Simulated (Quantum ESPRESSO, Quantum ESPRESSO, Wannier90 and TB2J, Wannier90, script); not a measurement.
# TlCrTe2: do exchange couplings predict the energies of magnetic orders?

How well do couplings taken about one state of TlCrTe2 predict the energy of another order?

Method: PBE, plane waves, collinear spins, in Quantum ESPRESSO, Wannier90 and TB2J.

### 1. The starting structure

Symmetry: P-3m1, No. 164, trigonal system. The conventional cell has a = 4.110 Å, b = 4.110 Å, c = 7.949 Å, α = 90.00°, β = 90.00°, γ = 120.00°. Cr has 6 Te at 2.78 Å nearest. Nearest to Tl lie 6 Te at 3.46 Å. Te has 3 Cr at 2.78 Å and 3 Tl at 3.46 Å nearest. Farther neighbours and most contacts between anions are not listed.

The cell is taken from the Materials Project. The cell comes from a database of computed structures and need not be a phase that has been made.

### 2. Self-consistent run

Isotropic couplings come from the two spin channels of a collinear state, so this run has no spin–orbit coupling. It also sets the energy scale for the windows.

Starting order: parallel moments.

The input, scf.in:

```
&control
  calculation = 'scf', prefix = 'w', outdir = './tmp', pseudo_dir = './pseudo'
/
&system
  ibrav = 0, nat = 4, ntyp = 3
  ecutwfc = 96
  occupations = 'smearing', smearing = 'fd', degauss = 0.003675
  nbnd = 40
  nspin = 2
  starting_magnetization(1) = 0.321
/
&electrons
  conv_thr = 1e-09, mixing_beta = 0.4, mixing_mode = 'plain', electron_maxstep = 100
/
CELL_PARAMETERS angstrom
 4.10983299 0.00000000 0.00000000
 -2.05491650 3.55921978 0.00000000
 0.00000000 0.00000000 7.94888338
ATOMIC_SPECIES
 Cr 1.0 Cr.upf
 Tl 1.0 Tl.upf
 Te 1.0 Te.upf
ATOMIC_POSITIONS crystal
 Cr 0.00000000 0.00000000 0.50000000
 Tl 0.00000000 0.00000000 0.00000000
 Te 0.66666667 0.33333333 0.68330262
 Te 0.33333333 0.66666667 0.31669738
K_POINTS automatic
 4 4 2 0 0 0
```

On the command line:

```bash
$ OMP_NUM_THREADS=1 mpirun -n 4 pw.x -nk 4 -in scf.in > scf.out
```

Output:

```text
[excerpt: banner, timings and solver notes left out]
Program PWSCF v.7.5 starts
     bravais-lattice index     =            0
     lattice parameter (alat)  =       7.7665  a.u.
     unit-cell volume          =     784.6603 (a.u.)^3
     number of atoms/cell      =            4
     number of atomic types    =            3
     number of electrons       =        59.00
     number of Kohn-Sham states=           40
     kinetic-energy cutoff     =      96.0000  Ry
     charge density cutoff     =     384.0000  Ry
     scf convergence threshold =      1.0E-09
     mixing beta               =       0.4000
     number of iterations used =            8  plain     mixing
     Exchange-correlation= PBE
                           (   1   4   3   4   0   0   0)
     celldm(1)=   7.766459  celldm(2)=   0.000000  celldm(3)=   0.000000
     celldm(4)=   0.000000  celldm(5)=   0.000000  celldm(6)=   0.000000
     crystal axes: (cart. coord. in units of alat)
               a(1) = (   1.000000   0.000000   0.000000 )
               a(2) = (  -0.500000   0.866025   0.000000 )
               a(3) = (   0.000000   0.000000   1.934113 )
     reciprocal axes: (cart. coord. in units 2 pi/alat)
               b(1) = (  1.000000  0.577350 -0.000000 )
               b(2) = (  0.000000  1.154701  0.000000 )
               b(3) = (  0.000000 -0.000000  0.517033 )
     PseudoPot. # 1 for Cr read from file:
     ./pseudo/Cr.upf
     Pseudo is Norm-conserving + core correction, Zval = 14.0
     Generated using ONCVPSP code by D. R. Hamann
     PseudoPot. # 2 for Tl read from file:
     ./pseudo/Tl.upf
     Pseudo is Norm-conserving + core correction, Zval = 13.0
     Generated using ONCVPSP code by D. R. Hamann
     PseudoPot. # 3 for Te read from file:
     ./pseudo/Te.upf
     Pseudo is Norm-conserving + core correction, Zval = 16.0
     Generated using ONCVPSP code by D. R. Hamann
     atomic species   valence    mass     pseudopotential
     Cr               14.00     1.00000     Cr( 1.00)
     Tl               13.00     1.00000     Tl( 1.00)
     Te               16.00     1.00000     Te( 1.00)
     Starting magnetic structure
     atomic species   magnetization
     Cr              0.321
     Tl              0.000
     Te              0.000
[... cut ...]
     6.6377   7.6047   7.9022   8.4377  10.8525  11.3026  11.6351  11.6614
    12.6442  12.6525  12.7128  13.0904  13.7805  15.5805  16.8654  17.7944
          k = 0.0000-0.5774-0.2585 ( 12496 PWs)   bands (ev):
   -59.8933 -31.2747 -31.2534 -31.2517 -26.9839 -26.9823 -26.9808 -26.9806
   -26.9783 -26.9777 -26.9601 -26.9586 -26.9570 -26.9568  -2.0325  -1.8391
    -1.7440  -1.7126  -1.7036  -1.0737  -1.0244   3.6198   4.7266   6.9215
     7.0285   7.7399   7.7762   7.8602   9.8137  11.1723  11.5141  11.5164
    12.1082  12.3734  14.1268  14.1927  14.3946  14.8538  16.6014  17.0114
          k = 0.2500 0.4330 0.0000 ( 12458 PWs)   bands (ev):
   -59.8933 -31.2747 -31.2530 -31.2521 -26.9834 -26.9827 -26.9825 -26.9788
   -26.9788 -26.9771 -26.9594 -26.9584 -26.9581 -26.9568  -1.9342  -1.8426
    -1.7937  -1.7534  -1.7186  -1.2879  -0.8091   3.7373   5.6969   5.7410
     6.7974   7.2432   7.6157   7.8816  10.6563  11.4784  11.5683  11.7177
    11.7922  12.8459  13.0032  14.1862  15.5627  16.5483  16.9596  17.3258
          k = 0.2500 0.4330-0.2585 ( 12458 PWs)   bands (ev):
   -59.8933 -31.2747 -31.2530 -31.2521 -26.9834 -26.9827 -26.9825 -26.9788
   -26.9788 -26.9771 -26.9594 -26.9584 -26.9581 -26.9568  -1.9838  -1.8161
    -1.7951  -1.7524  -1.7132  -1.1406  -0.9441   3.7219   5.4145   6.1583
     6.3112   7.5263   7.7232   8.2869  10.8721  10.8844  11.4704  11.7634
    12.2549  12.4669  12.6278  13.1323  16.0049  16.7804  17.1608  17.6380
     the Fermi energy is     9.5869 ev
!    total energy              =    -719.13945834 Ry
     estimated scf accuracy    <          1.6E-10 Ry
     smearing contrib. (-TS)   =      -0.00081923 Ry
     internal energy E=F+TS    =    -719.13863911 Ry
     The total energy is F=E-TS. E is the sum of the following terms:
     one-electron contribution =    -359.66804595 Ry
     hartree contribution      =     205.67295797 Ry
     xc contribution           =    -163.43505521 Ry
     ewald contribution        =    -401.70849592 Ry
     total magnetization       =     3.07 Bohr mag/cell
     absolute magnetization    =     3.95 Bohr mag/cell
     convergence has been achieved in  13 iterations
     XML data file, charge density, pseudopotentials, collected wavefunctions
     Called by init_run:
     Called by electrons:
     Called by c_bands:
     Called by *egterg:
     Called by h_psi:
                                        0.00s GPU  (     216 calls)
     General routines
     Parallel routines
=------------------------------------------------------------------------------=
   JOB DONE.
=------------------------------------------------------------------------------=
=------------------------------------------------------------------------------=
   JOB DONE.
=------------------------------------------------------------------------------=
```

Elapsed: 38 s, on 4 MPI ranks of Arm Neoverse V2, shared host.

Numbers from this step:

- Fermi energy: 9.587 eV
- magnetization: 3.07 μB
- absolute magnetization: 3.95 μB

Spin moment in the sphere by atom:

```
atom  spin moment in the sphere (μB)
 Cr1                            3.19
 Tl2                           -0.01
 Te3                           -0.13
 Te4                           -0.13
```

The run ends ferromagnetic, in the typed pattern.

### 3. Non-self-consistent run

This interface needs every point of a uniform mesh, without symmetry, and many empty states for the outer window.

The input, nscf.in:

```
&control
  calculation = 'nscf', prefix = 'w', outdir = './tmp', pseudo_dir = './pseudo', verbosity = 'low'
/
&system
  ibrav = 0, nat = 4, ntyp = 3
  ecutwfc = 96
  occupations = 'smearing', smearing = 'fd', degauss = 0.003675
  nbnd = 50
  nspin = 2
  starting_magnetization(1) = 0.321
  nosym = .true., noinv = .true.
/
&electrons
  conv_thr = 1e-09, mixing_beta = 0.4, mixing_mode = 'plain', electron_maxstep = 100, diago_full_acc = .true.
/
CELL_PARAMETERS angstrom
 4.10983299 0.00000000 0.00000000
 -2.05491650 3.55921978 0.00000000
 0.00000000 0.00000000 7.94888338
ATOMIC_SPECIES
 Cr 1.0 Cr.upf
 Tl 1.0 Tl.upf
 Te 1.0 Te.upf
ATOMIC_POSITIONS crystal
 Cr 0.00000000 0.00000000 0.50000000
 Tl 0.00000000 0.00000000 0.00000000
 Te 0.66666667 0.33333333 0.68330262
 Te 0.33333333 0.66666667 0.31669738
K_POINTS crystal
48
 0.0000000000 0.0000000000 0.0000000000 0.02083333
 0.0000000000 0.0000000000 0.3333333333 0.02083333
 0.0000000000 0.0000000000 0.6666666667 0.02083333
 ... (the rest of the uniform mesh)
```

On the command line:

```bash
$ OMP_NUM_THREADS=1 mpirun -n 4 pw.x -nk 4 -in nscf.in > nscf.out
```

Output:

```text
[excerpt: banner, timings and solver notes left out]
[banner, memory and clock lines left out]
     bravais-lattice index     =            0
     lattice parameter (alat)  =       7.7665  a.u.
     unit-cell volume          =     784.6603 (a.u.)^3
     number of atoms/cell      =            4
     number of atomic types    =            3
     number of electrons       =        59.00
     number of Kohn-Sham states=           50
     kinetic-energy cutoff     =      96.0000  Ry
     charge density cutoff     =     384.0000  Ry
[...]
-1.7947  -1.7527  -1.7145  -1.1903  -0.8973   3.7260   5.4234   6.1238
     6.4803   7.1609   7.9612   8.1864  10.6821  11.0879  11.5430  11.7297
    12.0818  12.3595  13.0207  13.3909  15.9093  16.5868  17.1147  17.6057
    17.9822  18.7552  19.8120  20.5498  21.3676  21.9588  22.3951  22.5733
    22.8267  23.7022
     the Fermi energy is     9.6423 ev
     (compare with:     9.5869 eV, computed in scf)
     XML data file, pseudopotentials, collected wavefunctions
                                        0.00s GPU  (    1658 calls)
                                        0.00s GPU  (    1658 calls)
```

Run time: 3.5 min. Hardware: 4 MPI ranks; 14 min of CPU time.

### 4. The interface to Wannier90, spin up

Overlaps and projections are written for Wannier90; the same call with spin_component = 'down' serves the other channel.

The input, pw2wan.in:

```
&inputpp
  outdir = './tmp', prefix = 'w', seedname = 'w_up'
  write_mmn = .true., write_amn = .true., spin_component = 'up'
/
```

On the command line:

```bash
$ OMP_NUM_THREADS=1 mpirun -n 4 pw2wannier90.x -in pw2wan.in > pw2wannier90_up.out
```

Output:

```text
[excerpt: banner, timings and solver notes left out]
[banner, memory and clock lines left out]
     Reading nscf_save data
     ./tmp/w.save/
     IMPORTANT: XC functional enforced from input :
     Exchange-correlation= PBE
                           (   1   4   3   4   0   0   0)
     Any further DFT definition will be discarded
     Please, verify this is what you really want
     Reading collected, re-writing distributed wavefunctions
      Spin CASE ( up )
  Wannier mode is: standalone
  -----------------
  *** Reading nnkp
  -----------------
[...]
[... cut ...]
   -0.000005    0.577353    0.612534  1  2  1    1.000000
   -0.000005    0.577353    0.612534  1  3  1    1.000000
  Reading data about k-point neighbours
  All neighbours are found
  Opening pp-files
  *** Compute  A projections
  Number of local k points =       96
  AMN calculated
  ---------------
  *** Compute  M
  ---------------
  Number of local k points =       96
  MMN calculated
  *** Orbital terms are not computed
  *** SHC terms are not computed
  ----------------
  *** Write bands
  ----------------
  *** Plot info is not printed
  *** Parity info is not printed
  ------------
  *** Stop pp
  ------------
     Internal routines:
     Internal routines:
```

The job ended after 37 s (4 MPI ranks; 2.5 min of CPU time).

### 5. Wannier90, spin up

The subspace is chosen for smoothness across the zone with the frozen states kept; with no localisation steps the functions are the projections of the trial orbitals on that subspace.

The input, w_up.win:

```
num_wann = 23
num_bands = 36
exclude_bands = 1-14
dis_win_max = 20.68
dis_froz_max = 12.59
dis_num_iter = 200
dis_conv_tol = 1e-7
dis_mix_ratio = 0.8
num_iter = 0
conv_tol = 1e-6
conv_window = 4
num_print_cycles = 50
guiding_centres = true
write_hr = true
write_xyz = true
begin projections
f=0.000000,0.000000,0.500000:s;d
f=0.000000,0.000000,0.000000:s;p;d
f=0.666667,0.333333,0.683303:s;p
f=0.333333,0.666667,0.316697:s;p
end projections
begin unit_cell_cart
ang
 4.10983299 0.00000000 0.00000000
 -2.05491650 3.55921978 0.00000000
 0.00000000 0.00000000 7.94888338
end unit_cell_cart
begin atoms_frac
Cr 0.00000000 0.00000000 0.50000000
Tl 0.00000000 0.00000000 0.00000000
Te 0.66666667 0.33333333 0.68330262
Te 0.33333333 0.66666667 0.31669738
end atoms_frac
mp_grid = 4 4 3
begin kpoints
 0.0000000000 0.0000000000 0.0000000000
 0.0000000000 0.0000000000 0.3333333333
 0.0000000000 0.0000000000 0.6666666667
 ... (the rest of the uniform mesh)
end kpoints
```

On the command line:

```bash
$ OMP_NUM_THREADS=1 mpirun -n 4 wannier90.x w_up > wannier90_up.out
```

Output:

```text
[excerpt: banners, tables of k-points and intermediate centres left out]
                                    SYSTEM
                                    ------
                              Lattice Vectors (Ang)
                    a_1     4.109833   0.000000   0.000000
                    a_2    -2.054917   3.559220   0.000000
                    a_3     0.000000   0.000000   7.948883
                   Unit Cell Volume:     116.27467  (Ang^3)
                        Reciprocal-Space Vectors (Ang^-1)
                    b_1     1.528818   0.882663  -0.000000
[...]
 All done: wannier90 exiting
```

Read from the output:

```
gauge-invariant spread : 29.44 Å²
diagonal spread        : 0.01310 Å²
off-diagonal spread    : 12.77 Å²
total spread           : 42.22 Å²
```

Interpolated by postw90 (geninterp) along a path through the zone, the model misses the run's bands near the Fermi energy by 43 meV r.m.s. (188 meV at most).

### 6. Wannier90, spin down

w_dn.win is the same file as w_up.win; the overlaps are those of the other spin channel.

On the command line:

```bash
$ OMP_NUM_THREADS=1 mpirun -n 4 wannier90.x w_dn > wannier90_dn.out
```

Output:

```text
[excerpt: banners, tables of k-points and intermediate centres left out]
                                    SYSTEM
                                    ------
                              Lattice Vectors (Ang)
                    a_1     4.109833   0.000000   0.000000
                    a_2    -2.054917   3.559220   0.000000
                    a_3     0.000000   0.000000   7.948883
                   Unit Cell Volume:     116.27467  (Ang^3)
                        Reciprocal-Space Vectors (Ang^-1)
                    b_1     1.528818   0.882663  -0.000000
[...]
 All done: wannier90 exiting
```

Numbers from this step:

| Quantity | Value |
| --- | --- |
| gauge-invariant spread | 30.76 Å² |
| diagonal spread | 0.01207 Å² |
| off-diagonal spread | 13.20 Å² |
| total spread | 43.98 Å² |

Interpolated by postw90 (geninterp) along a path through the zone, the model misses the run's bands near the Fermi energy by 31 meV r.m.s. (106 meV at most).

(Continued in part 2 of 2.)

[Logs and program files are shortened in this print: banners, set-up blocks, solver, clock and traceback lines can be left out without a mark of their own.]

[Logs are printed without paths, hosts, clocks, repeated set-up lines and the standing remarks that a program may print on its own settings, such as how far it seeks lower states.]

[Hosts, paths, dates, database ids (printed as entryN), source tags and the programs' standing remarks are cut or masked in the printed files.]

[Where a cell is said to come from a database of computed structures, the database is the Materials Project.]

[Lattice constants of own cells that a recipe calls measured were typed without a cited source.]
